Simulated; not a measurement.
# The antisite Ca_Mg (site 1) in CaMg3Si4O12 (C2) at charge −1, part 2 of 3

One charge state (−1) of a antisite in CaMg3Si4O12 (C2), run in a cell of 80 host atoms with 1 Mg taken out and 1 Ca put in.

Plane-wave PAW DFT, PBEsol; relaxation and single points of a defect supercell at fixed charge in a uniform background.

So far: Set-up; Geometry, PBEsol.

### 3. Single point

Level of this step: plane-wave PAW DFT, PBEsol; single point of a charged defect supercell on the structure relaxed with PBEsol.

The relaxed structure is kept and the sampling changed to a 2×2×2 shifted mesh. This run also reports how far each state near the gap is spread, and the spin density at the nuclei.

The sampling is now a 2×2×2 shifted mesh.

Contents of qm1_M1.point/input.yaml:

```yaml
crystal:
  checkpoint: "../qm1_M1.relax.run"
  host: checkpoint
total_charge: -1
basis:
  ecutwfc: 420
  xc_grid: 2
hamiltonian:
  xc: pbesol
kpoints:
  mp_grid: { grid: [2, 2, 2], shift: [0.5, 0.5, 0.5] }
magnetization:
  spin_polarized: true
  initial_magnetization: 1
  spin_locking: { lock_magnetization: hard }
scf:
  occupations: { method: fermi_dirac, width: 0.01 }
  max_iter: 60
output:
  forces: true
  eigenvalues: true
  charged_corrections:
    epsilon: [[2.95, 0.0, 0.03], [0.0, 2.96, 0.0], [0.03, 0.0, 3.03]]
    static_epsilon: [[8.32, 0.0, -0.49], [0.0, 8.02, 0.0], [-0.49, 0.0, 7.21]]
    defect_position: [0.548145, 0.451855, 0.548145]
  eigenstates: { localisation: true }
  populations: true
  efg: {}
  band_densities: [{ bands: [v1, v1] }, { bands: [c1, c1] }]
  write_density: true
  write_potential: true
  volumetric_format: npy
checkpoint:
  read: "../qm1_M1.relax.run"
  write: "../qm1_M1.point.run"
  compress: false
  write_wavefunctions: false
  write_every: 100000
```

Started as:

```console
> dft run input.yaml --threads 4 --pin off --max-ram 7536MiB --backend cpu --events-out ev --progress --plain --runs-dir out
```

Numbers of over 12 decimals in the logs are rounded to 6 here.

What it wrote:

```text
[...]
crystal.checkpoint: the structure is that of <dir>, a `relax` run, at its step 7: its result, under pbesol at a charge of -1 e; 80 atoms read, 0 with a starting moment; crystal.structure_sha256 for this input is
[...]
Crystal: 80 atoms, lattice volume = 867.851 Å³
Basis set: ecut = 420 eV, 16945 PW (Γ), exchange–correlation on 144×144×180 points (8 copies of the dense FFT grid, shifted against one another)
Bands: 337, of which v1, the nominal top of the filled ones, is band 257 counted from 1 (256 counted from 0)
Symmetry: 1 space group operations
[...]
k-points: 4 of 8 (time reversal used)
[...]
Starting moments: Σ|m| = 1 μB on 80 of 80 sites; this step starts from the density that it was given
[...]
SCF iter   8: F=-66966.094966 eV  HF=-66966.094966 eV  |F-HF|=1.46e-11  |Δ(HF+E_count)|=   2.37e-9  Δρ=1.45e-7 (↑1.18e-7 ↓1.45e-7)  dr2=5.03e-10  dr2_m=4.18e-11  M=1.000 μB ∫|m|=1.024 μB  ethr=1.00e-12  ⟨swp⟩=6.2  Hψ=12340  notcnv=0
SCF 1 converged in 8 iterations: F = -66966.094966 eV  dr2 = 5.03e-10
[...]
SCF converged after 8 iterations
Stability checked in part: among states of this total moment the steps that led to this state did not find it unstable. No probe was made; neither looks for a lower state of another moment (fixed_total_moment; see scf.lower_state_search)
Magnetization: 1.0000 μB (257.0000 up, 256.0000 down)
Absolute magnetization: 1.0236 μB (∫|ρ↑−ρ↓|, with the PAW one-centre terms)
[...]
Per-site moments (μB) at R_I (Å): [(0.00269345, 0.928703), (0.00313674, 0.933234), (0.00312012, 0.933109), [... 77 left out ...]
Free energy (F): -66966.094966 eV
[...]
Internal energy: -66966.094966 eV  (E = F + TS)
E sigma→0 (E₀):  -66966.094966 eV
Fermi energy:    11.222976 (↑ 11.635728, ↓ 8.397830) eV
[...]
--- Forces (eV/Å), atoms counted from 1 ---
  atom   1  Ca    -0.00135335     0.01243398     0.00046642
  atom   2  Ca     0.00044763     0.00912428     0.00032495
  [... 3 atoms left out ...]
  atom   6  Mg    -0.00117829    -0.00089121     0.00316185
  atom   7  Mg    -0.00073147    -0.00061825    -0.00329926
  [... 4 atoms left out ...]
  atom  12  Ca     0.00118212    -0.01754236    -0.00006151
  atom  13  Mg    -0.00055548    -0.00023717    -0.00191211
  [... 21 atoms left out ...]
  atom  35  O     -0.00584331    -0.00326942     0.00525596
  [... 2 atoms left out ...]
  atom  38  O      0.01011487    -0.00729290    -0.00905933
  [... 4 atoms left out ...]
  atom  43  O     -0.00909275     0.01796096     0.00034320
  [... 2 atoms left out ...]
  atom  46  O      0.00869225     0.01306322     0.00216213
  [... 13 atoms left out ...]
  atom  60  O     -0.00741225     0.00769012    -0.00761927
  [... 3 atoms left out ...]
  atom  64  O      0.00288489     0.01039106    -0.00041834
  [... 16 atoms left out ...]
  max |Σ_I F_I| component: 2.25e-5 eV/Å
--- PAW observables at the nuclei: V_zz in 10²¹ V/m², potentials from the cell's mean, atoms counted from 1 ---
  [... 10 lines on atoms farther from the defect left out ...]
  atom   6  Mg V_zz =    -0.748555   η = 0.5431   by run symmetry: allowed
            electrostatic potential = -1103.228455 V   contact ρ = 7761.614586 e/Å³   contact ρ_s (e/Å³): all electrons +0.136560, valence +0.135909
  atom   7  Mg V_zz =    -0.746234   η = 0.5396   by run symmetry: allowed
[...]
atom  12  Ca V_zz =    -0.827204   η = 0.0163   by run symmetry: allowed
[...]
atom  13  Mg V_zz =    -2.293270   η = 0.3525   by run symmetry: allowed
[...]
atom  35  O  V_zz =    +5.005582   η = 0.5737   by run symmetry: allowed
[...]
atom  38  O  V_zz =    +5.006018   η = 0.5756   by run symmetry: allowed
[...]
atom  43  O  V_zz =    +5.015794   η = 0.2863   by run symmetry: allowed
[...]
atom  46  O  V_zz =    +5.014849   η = 0.2763   by run symmetry: allowed
[...]
atom  60  O  V_zz =    +3.972926   η = 0.2528   by run symmetry: allowed
[...]
atom  64  O  V_zz =    +3.963583   η = 0.2508   by run symmetry: allowed
[...]
F Makov-Payne    = n/a  (the rows are of the electrons' constant alone; dft place-levels tells what screens the charge)
[...]
--- Band table (eV; the first three rows and the last of 8) ---
[...]
[... further k-points left out ...]
--- Löwdin populations: 80 sites ---
  site symbol       q [e]    m [muB]
     0     Ca      8.2703     0.0312
     1     Ca      8.2753     0.0337
  [... 3 atoms left out ...]
     5     Mg      8.4109     0.0086
     6     Mg      8.4110     0.0088
  [... 4 atoms left out ...]
    11     Ca      8.2864     0.0128
    12     Mg      8.4241     0.0665
  [... 21 atoms left out ...]
    34      O      7.0329     0.0045
  [... 2 atoms left out ...]
    37      O      7.0329     0.0044
  [... 4 atoms left out ...]
    42      O      7.0651     0.0060
  [... 2 atoms left out ...]
    45      O      7.0653     0.0062
  [... 13 atoms left out ...]
    59      O      7.0055     0.0039
  [... 3 atoms left out ...]
    63      O      7.0056     0.0041
  [... 16 atoms left out ...]
  spilling = 0.012005 (of n_electrons = 513.000000)
--- Band densities, each state counted as filled ---
  window                                       electrons  max residual (eV)  cut levels
  bands: [v1, v1]                    1.000000 + 1.000000             4.5e-4           0
  bands: [c1, c1]                    1.000000 + 1.000000             4.8e-4           0
```

Run time: 4.3 min. Hardware: 4 threads of Arm Neoverse V2, shared host; peak memory 5.7 GiB.

Reading the cycles: dr2 is the Hartree energy of the density residual (eV), the measure of convergence; HF is the Harris–Foulkes estimate of the energy, which meets the free energy F at convergence.

Under PBEsol at a 2×2×2 shifted mesh the largest force component on this structure is 0.03 eV/Å.

States next to the filling edge at the first k-point, on the run's own zero (eigenstates.tsv). The participation number counts the atoms that a state is spread over, of 80; bands count from 0.

| spin | band | energy (eV) | occupation | participation | largest share on | share |
| --- | --- | --- | --- | --- | --- | --- |
| down | 250 | 5.582 | 1.00 | 21.4 | O57 | 0.11 |
| down | 251 | 5.624 | 1.00 | 19.0 | O59 | 0.12 |
| down | 252 | 5.680 | 1.00 | 14.7 | O63 | 0.12 |
| down | 253 | 5.694 | 1.00 | 10.8 | O49 | 0.18 |
| down | 254 | 5.734 | 1.00 | 16.9 | O58 | 0.12 |
| down | 255 | 5.773 | 1.00 | 11.0 | O61 | 0.19 |
| down | 256 | 11.013 | 0.00 | 64.6 | Mg14 | 0.04 |
| down | 257 | 12.270 | 0.00 | 41.1 | Mg13 | 0.07 |
| down | 258 | 12.461 | 0.00 | 39.5 | Mg13 | 0.06 |
| down | 259 | 12.607 | 0.00 | 37.5 | Mg15 | 0.07 |
| down | 260 | 12.839 | 0.00 | 53.2 | Ca3 | 0.06 |
| up | 251 | 5.615 | 1.00 | 18.8 | O59 | 0.12 |
| up | 252 | 5.671 | 1.00 | 14.7 | O63 | 0.12 |
| up | 253 | 5.685 | 1.00 | 10.9 | O49 | 0.18 |
| up | 254 | 5.726 | 1.00 | 16.9 | O58 | 0.12 |
| up | 255 | 5.765 | 1.00 | 11.1 | O61 | 0.19 |
| up | 256 | 10.904 | 1.00 | 61.2 | Mg14 | 0.04 |
| up | 257 | 12.105 | 0.00 | 34.7 | Mg13 | 0.08 |
| up | 258 | 12.292 | 0.00 | 32.3 | Mg14 | 0.09 |
| up | 259 | 12.435 | 0.00 | 31.0 | Mg13 | 0.08 |
| up | 260 | 12.762 | 0.00 | 58.6 | Ca3 | 0.05 |
| up | 261 | 12.909 | 0.00 | 15.9 | Ca2 | 0.16 |

Valence electrons by atom (Löwdin), nearest atoms first, with the excess over far atoms of the same element, which can also hold differences between inequivalent host sites (the log counts sites from 0):

| atom | distance from the centre (Å) | electrons | excess |
| --- | --- | --- | --- |
| Ca12 | 0.01 | 8.286 | 0.015 |
| O64 | 2.18 | 7.006 | 0.028 |
| O60 | 2.18 | 7.006 | 0.028 |
| O38 | 2.23 | 7.033 | 0.055 |
| O35 | 2.23 | 7.033 | 0.055 |
| O43 | 2.30 | 7.065 | 0.087 |
| O46 | 2.31 | 7.065 | 0.087 |
| Mg7 | 3.15 | 8.411 | -0.006 |

The atoms' spheres hold 0.28 of the 1 μB, none over 0.02 μB.

Contact couplings A = (2/3) μ0 ge μB gN μN ρs / (2S h), for each element's most abundant magnetic isotope:

| atom | isotope | distance from the centre (Å) | contact spin density (e/Å³) | A (MHz) |
| --- | --- | --- | --- | --- |
| O73 | 17O | 5.64 | 0.562 | -50.5 |
| O76 | 17O | 3.67 | 0.559 | -50.2 |
| O77 | 17O | 5.64 | 0.547 | -49.1 |
| O80 | 17O | 3.67 | 0.545 | -48.9 |
| O66 | 17O | 3.32 | 0.538 | -48.3 |
| O65 | 17O | 5.31 | 0.536 | -48.2 |
| O68 | 17O | 4.43 | 0.535 | -48.0 |
| O69 | 17O | 5.31 | 0.523 | -47.0 |
| O72 | 17O | 4.44 | 0.521 | -46.8 |
| O71 | 17O | 3.32 | 0.517 | -46.5 |

Spin density in the ac plane at fractional y = 0.452, through the centre, with atoms of Mg and Ca and Si and O within 0.45 Å of it.

Ten even steps from '_' (-0.06 × 1e-2 e/Å³) to '@' (1.31 × 1e-2 e/Å³), each cell a mean:
```
____....______________..__________________________________
........______________..____________________________......
......______________......____________..__________......::
::....________..............__________....................
........________........______________....................
____........____......______::..________________....______
..____........__......______::==..________--##==________..
..______..____________________..__________::##@@--________
________..____________________________....____....____..__
..____......__________________________........________....
............__________________....______........__________
__......__________________________________________________
__........________________________________________________
........____________________________________________......
......______________......____________....__________......
::....__________............________......................
........________..........__________......................
____........____........________________________....______
..____................______--++::________--%%++________..
..______....________________..::::________..**@@--________
________....____________________________________..________
..____........________________________......__________....
..............____________________________________________
____....__________________________________________________
```
Columns run along a (10.3 Å), rows up along c (13.2 Å). Atoms in or near the plane, at fractional coordinates: Mg at (0.55, 0.05), Ca at (0.55, 0.55), Si at (0.60, 0.30), Si at (0.60, 0.81), O at (0.51, 0.23), O at (0.50, 0.75), O at (0.79, 0.18), O at (0.78, 0.68).

Electrostatic potential energy in the ac plane at fractional y = 0.452, through the centre, with atoms of Mg and Ca and Si and O within 0.45 Å of it. With pseudopotentials it is smooth inside the atoms' cores, unlike the true potential.

Ten even steps from '0' (-37 eV) to '9' (12 eV), each cell a mean:
```
99888975689999987788988888889
99876787799999988999999998889
99874468999999965799999999999
99987668999999874468999999999
99999888999999861004799999999
99999999999997554101578887888
36999999999997214655521376564
44899999999999756998840037666
89999988889988778999997568888
99999998889985213689999999999
99999999999986100158999999999
99999999999998620047999988899
99888985689999986678998888889
99876787789999999999999998888
99875568999999988899999999999
99987678899999875678999999999
99999888999999851015899999999
89999999999999763001678887888
35999999999997224534521376564
43799999999999623788840027656
89999988889998888999997558888
99999998888987324799999999999
99999999999997200279999999999
99999998999998730158999888899
```
Columns run along a (10.3 Å; values clipped at the 3rd and 97th percentile), rows up along c (13.2 Å). Atoms in or near the plane, at fractional coordinates: Mg at (0.55, 0.05), Ca at (0.55, 0.55), Si at (0.60, 0.30), Si at (0.60, 0.81), O at (0.51, 0.23), O at (0.50, 0.75), O at (0.79, 0.18), O at (0.78, 0.68).

Valence density in the ac plane at fractional y = 0.452, through the centre, with atoms of Mg and Ca and Si and O within 0.45 Å of it. It is the smooth field of the valence electrons, not physical close to the nuclei.

Values in units of 1e0 e/Å³, 13 rows by 16 columns, each cell a mean:
```
0.2 0.2 0.3 0.8 1.3 0.4 0.1 0.2 0.5 0.3 0.2 0.5 0.8 0.3 0.2 0.2
0.1 0.3 0.7 0.5 0.3 0.2 0.1 0.2 1.0 1.1 0.3 0.1 0.2 0.1 0.1 0.0
0.1 0.1 0.3 0.4 0.1 0.1 0.1 0.5 0.6 0.4 0.3 0.3 0.1 0.1 0.1 0.2
1.8 0.4 0.1 0.1 0.1 0.1 0.1 1.3 3.0 1.0 0.4 1.5 3.5 1.2 0.4 1.3
0.9 0.5 0.1 0.2 0.6 0.5 0.1 0.3 0.8 0.5 0.1 0.3 2.4 1.9 0.4 0.4
0.1 0.1 0.1 0.1 0.3 0.5 0.2 1.0 4.5 3.0 0.3 0.1 0.1 0.1 0.1 0.1
0.1 0.1 0.2 0.7 0.9 0.2 0.1 0.2 1.4 2.3 0.6 0.3 0.5 0.2 0.2 0.1
0.1 0.3 0.5 0.5 0.8 0.4 0.1 0.2 0.6 0.4 0.1 0.2 0.5 0.4 0.2 0.1
0.1 0.2 0.8 0.6 0.2 0.1 0.1 0.1 0.6 0.7 0.3 0.1 0.1 0.1 0.1 0.1
0.7 0.2 0.1 0.2 0.1 0.0 0.1 0.8 1.3 0.5 0.3 0.9 1.0 0.3 0.3 0.7
2.2 0.8 0.1 0.1 0.3 0.2 0.1 0.7 3.0 1.4 0.3 1.1 4.9 2.7 0.5 1.0
0.2 0.2 0.1 0.1 0.5 0.9 0.4 0.3 3.0 0.8 0.1 0.1 0.4 0.6 0.2 0.1
0.1 0.1 0.1 0.4 0.3 0.2 0.2 0.2 9.2 8.5 0.3 0.2 0.2 0.1 0.1 0.1
```
Columns run along a (10.3 Å), rows up along c (13.2 Å). Atoms in or near the plane, at fractional coordinates: Mg at (0.55, 0.05), Ca at (0.55, 0.55), Si at (0.60, 0.30), Si at (0.60, 0.81), O at (0.51, 0.23), O at (0.50, 0.75), O at (0.79, 0.18), O at (0.78, 0.68).

(Part 2 of 3 ends here.)

[Logs are printed without paths, hosts, clocks, repeated set-up lines and the standing remarks that a program may print on its own settings, such as how far it seeks lower states.]

[Hosts, paths, dates, database ids (printed as entryN), source tags and the programs' standing remarks are cut or masked in the printed files.]

[A defect's name tells the site on which it was built; relaxed atoms can leave that site.]

[For some hosts the program warned that the k-mesh of the response run may be too coarse for force constants and the static dielectric constant; such warnings are not shown here.]
